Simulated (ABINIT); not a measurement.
# GaP (F-43m): one start, several treatments of the self-energy, part 3 of 3

How much does the gap of GaP (F-43m) depend on the approximation to the self-energy?

ABINIT 10.8.3.22 (patched build); LDA and many-body steps on it, plane waves. Known limits of the many-body steps: not at the basis limit; exchange with frozen shells missing; no spin-orbit coupling; coarse k mesh.

So far. Step 10 (One-shot Hartree-Fock): Against G0W0 in ABINIT (4×4×4 mesh, 51 bands, screening to 122.5 eV, Godby-Needs plasmon pole), the gap moves by +5.434 eV. Step 12 (G0W0, contour deformation): Against G0W0 in ABINIT (4×4×4 mesh, 51 bands, screening to 122.5 eV, Godby-Needs plasmon pole), the gap moves by −0.040 eV.

## Step 13: Screening, 4×4×4 mesh, 51 bands, screening to 122.5 eV

This step: RPA screening on LDA, plane waves, norm-conserving pseudopotentials.

Contents of run.abi:

```
acell 3*1.0 Angstrom
rprim 
  0.000000000000 2.725250000000 2.725250000000
  2.725250000000 0.000000000000 2.725250000000
  2.725250000000 2.725250000000 0.000000000000
ntypat 2
znucl 31 15
natom 2
typat 1 2
xred 
  0.000000000000 0.000000000000 0.000000000000
  0.250000000000 0.250000000000 0.250000000000
pp_dirpath "pseudos"
pseudos "Ga.upf, P.upf"
ecut 36
ngkpt 4 4 4
nshiftk 1
shiftk 0 0 0
kptopt 1
chksymbreak 0
istwfk *1
occopt 1
irdwfk 1
optdriver 3
nband 51
ecuteps 4.5
inclvkb 2
awtr 1
symchi 1
gwcalctyp 1
nfreqre 0
nfreqim 16
indata_prefix "in"
outdata_prefix "out"
tmpdata_prefix "tmp"
```

Run with:

```console
$ abinit run.abi > log
```

Numbers of over 12 decimals in the logs are rounded to 6 here.

The program printed:

```text
.Version 10.8.3.22 of ABINIT. v10.8.2 released Aug 2026.

 Symmetries : space group F-4 3 m (#216); Bravais cF (face-center cubic)
[... echo of the input left out ...]
== DATASET  1 ==================================================================
-   mpi_nproc: 1, omp_nthreads: -1 (-1 if OMP is not activated)

--- !DatasetInfo
iteration_state: {dtset: 1, }
dimensions: {natom: 2, nkpt: 8, mband: 51, nsppol: 1, nspinor: 1, nspden: 1, mpw: 2832, }
cutoff_energies: {ecut:  36.0, pawecutdg:  -1.0, }
[...]
No. of calculated frequencies >  15, stop printing
 For q-point:  0.000010 0.000020 0.000030
  dielectric constant =  20.8974
  dielectric constant without local fields =  22.6453

  Average fulfillment of the sum rule on Im[epsilon] for q-point    1 :     45.29  [%]
[... wings left out ...]
  q-point number  2        q = ( 0.250000, 0.000000, 0.000000) [r.l.u.]
--------------------------------------------------------------------------------
[... chi0 elements left out ...]
  [... further frequencies ...]

 No. of calculated frequencies >  15, stop printing
  Average fulfillment of the sum rule on Im[epsilon] for q-point    2 :     57.48  [%]

 [... 6 further q-points ...]
```

The job ended after 55 s (1 MPI rank of Arm Neoverse V1, shared host; peak memory 0.21 GiB).

This step gave:

```
ε∞ with local fields, on this mesh, along the program's q direction : 20.90
the same without local fields                                       : 22.65
plasma frequency                                                    : 24.76 eV
plane waves in the screening matrix                                 : 137
```

## Step 14: G0W0, analytic continuation

This step: G0W0 on LDA, plane waves, norm-conserving pseudopotentials.

run.abi: that of step 13 with these lines changed.

```diff
@@ -23,11 +23,18 @@
 irdwfk 1
-optdriver 3
+optdriver 4
 nband 51
+gwcalctyp 1
+ecutsigx 36
+symsigma 1
+nkptgw 2
+kptgw 
+  0.0000000000 0.0000000000 0.0000000000
+  0.5000000000 0.0000000000 0.0000000000
+bdgw 
+  7 13
+  8 12
 ecuteps 4.5
-inclvkb 2
-awtr 1
-symchi 1
-gwcalctyp 1
-nfreqre 0
-nfreqim 16
+irdscr 1
+nomegasi 12
+omegasimax 25 eV
 indata_prefix "in"
```

Run with:

```console
$ abinit run.abi > log
```

The program printed:

```text
.Version 10.8.3.22 of ABINIT. v10.8.2 released Aug 2026.

 Symmetries : space group F-4 3 m (#216); Bravais cF (face-center cubic)
[... echo of the input left out ...]
== DATASET  1 ==================================================================
-   mpi_nproc: 1, omp_nthreads: -1 (-1 if OMP is not activated)

--- !DatasetInfo
iteration_state: {dtset: 1, }
dimensions: {natom: 2, nkpt: 8, mband: 51, nsppol: 1, nspinor: 1, nspden: 1, mpw: 2832, }
cutoff_energies: {ecut:  36.0, pawecutdg:  -1.0, }
[...]
Band     E0 <VxcDFT>   SigX SigC(E0)      Z dSigC/dE  Sig(E)    E-E0       E
[...]
12   3.882 -10.793  -5.927  -4.238   0.765  -0.306 -10.318   0.476   4.357
       12   0.000   0.000   0.000  -0.068  -0.033  -0.056  -0.074  -0.074  -0.074

== END DATASET(S) ==============================================================
================================================================================

 -outvars: echo values of variables after computation  --------
           etotal      0.0000000000E+00
            nband          51
             nkpt           8
          spgroup         216
 [... the other variables as echoed above ...]

 Calculation completed.
```

Run time: 9.5 s. Hardware: 1 MPI rank; peak memory 0.25 GiB.

Numbers from this step:

| Item | Value |
| --- | --- |
| G0W0 gap on the points computed | 2.067 eV |
| starting gap on the mesh | 1.498 eV |
| k of the valence top | 0, 0, 0 |
| k of the conduction bottom | 0.5, 0, 0 |
| least direct G0W0 gap on the computed points | 2.173 eV |

Against G0W0 in ABINIT (4×4×4 mesh, 51 bands, screening to 122.5 eV, Godby-Needs plasmon pole), the gap moves by −0.168 eV.

## Step 15: The runs together

Times are wall times on 1 MPI rank of Arm Neoverse V1, shared host, good to a factor of about two. A run's time includes the screening step that it read.

```tsv
run	mesh	bands	screening cutoff (eV)	DFT gap (eV)	gap on the mesh (eV)	direct (eV)	ε∞ used	time
G0W0, Godby-Needs plasmon pole	4×4×4	51	122.5	1.498	2.235	2.334	20.90	34 s
G0W0, Hybertsen-Louie plasmon pole	4×4×4	51	122.5	1.498	2.273	2.353	20.90	36 s
G0W0, von der Linden-Horsch plasmon pole	4×4×4	51	122.5	1.498	2.246	2.349	20.90	30 s
G0W0, Engel-Farid plasmon pole	4×4×4	51	122.5	1.498	2.194	2.262	20.90	30 s
one-shot SEX	4×4×4	51	122.5	1.498	1.619	2.294	20.90	28 s
one-shot COHSEX	4×4×4	51	122.5	1.498	2.659	2.659	20.90	28 s
one-shot Hartree-Fock	4×4×4	-	-	1.498	7.669	8.015	-	3.2 s
G0W0, contour deformation	4×4×4	51	122.5	1.498	2.195	2.285	21.13	44 s
G0W0, analytic continuation	4×4×4	51	122.5	1.498	2.067	2.173	20.90	65 s
```

## Step 16: Summary of results

```json
{
 "G0W0, Godby-Needs plasmon pole": "2.235 eV",
 "G0W0, Hybertsen-Louie plasmon pole": "2.273 eV",
 "G0W0, von der Linden-Horsch plasmon pole": "2.246 eV",
 "G0W0, Engel-Farid plasmon pole": "2.194 eV",
 "one-shot SEX": "1.619 eV",
 "one-shot COHSEX": "2.659 eV",
 "one-shot Hartree-Fock": "7.669 eV",
 "G0W0, contour deformation": "2.195 eV",
 "G0W0, analytic continuation": "2.067 eV",
 "known limits": "not at the basis limit; exchange with frozen shells missing; no spin-orbit coupling; coarse k mesh"
}
```

What this shows: G0W0, Hybertsen-Louie plasmon pole: +0.038 eV against G0W0, Godby-Needs plasmon pole. G0W0, von der Linden-Horsch plasmon pole: +0.011 eV against G0W0, Godby-Needs plasmon pole. G0W0, Engel-Farid plasmon pole: −0.041 eV against G0W0, Godby-Needs plasmon pole. One-shot SEX: −0.616 eV against G0W0, Godby-Needs plasmon pole. One-shot COHSEX: +0.424 eV against G0W0, Godby-Needs plasmon pole. One-shot Hartree-Fock: +5.434 eV against G0W0, Godby-Needs plasmon pole. G0W0, contour deformation: −0.040 eV against G0W0, Godby-Needs plasmon pole. G0W0, analytic continuation: −0.168 eV against G0W0, Godby-Needs plasmon pole. Bare exchange alone opens the gap to 7.67 eV; against G0W0, correlation takes back 5.43 eV. Static COHSEX lies above G0W0: it lacks the factor Z and overstates the Coulomb hole of the filled states. Against experiment, by G0W0, Godby-Needs plasmon pole: the gap of 2.24 eV lies −0.01 eV from the measured 2.25 ± 0.04 eV (indirect, 300 K, on Si, 2020). These are gaps on the mesh, at modest bands and cutoff. The calculation has static nuclei and no excitons; a measured gap holds zero-point and thermal motion, which mostly lowers it. Bands and cutoff are finite, so the gap is not at the basis limit. The miss can reach some tenths of an eV and take either sign; the mesh is an error of its own. In the G0W0 runs levels were corrected at 2 k points alone, so a gap called «on the mesh» is the least over those, and an edge elsewhere would be missed. The 4×4×4 mesh is coarse for this cell, which bears on the long-range parts of exchange and screening. The norm-conserving file of at least one element keeps a d shell over frozen s and p shells of the same row. Exchange with those shells is missing from the self-energy, an error of 0.3 to 0.9 eV in cases checked, whose sign depends on which edge lies on those atoms. The many-body steps are scalar-relativistic: spin-orbit coupling is not in them.

[Paths, hosts, dates, memory and timing lines, banners, echoed tables and standing remarks are left out of the program output.]

[Logs are printed without paths, hosts, clocks, repeated set-up lines and the standing remarks that a program may print on its own settings, such as how far it seeks lower states.]

[Runs of the session that timed out or met a known fault of the program may be left out.]

[Hosts, paths, dates, database ids (printed as entryN), source tags and the programs' standing remarks are cut or masked in the printed files.]

[G0W0 gaps are taken among the corrected bands and points alone; a level outside them can change the order at an edge.]

[Where the unnamed code stands beside ABINIT at settings called matched, ABINIT's density can come from a denser mesh and the files from another edition; pairs whose starting gaps differed by over 0.03 eV were left out, so agreement reads better than it is.]
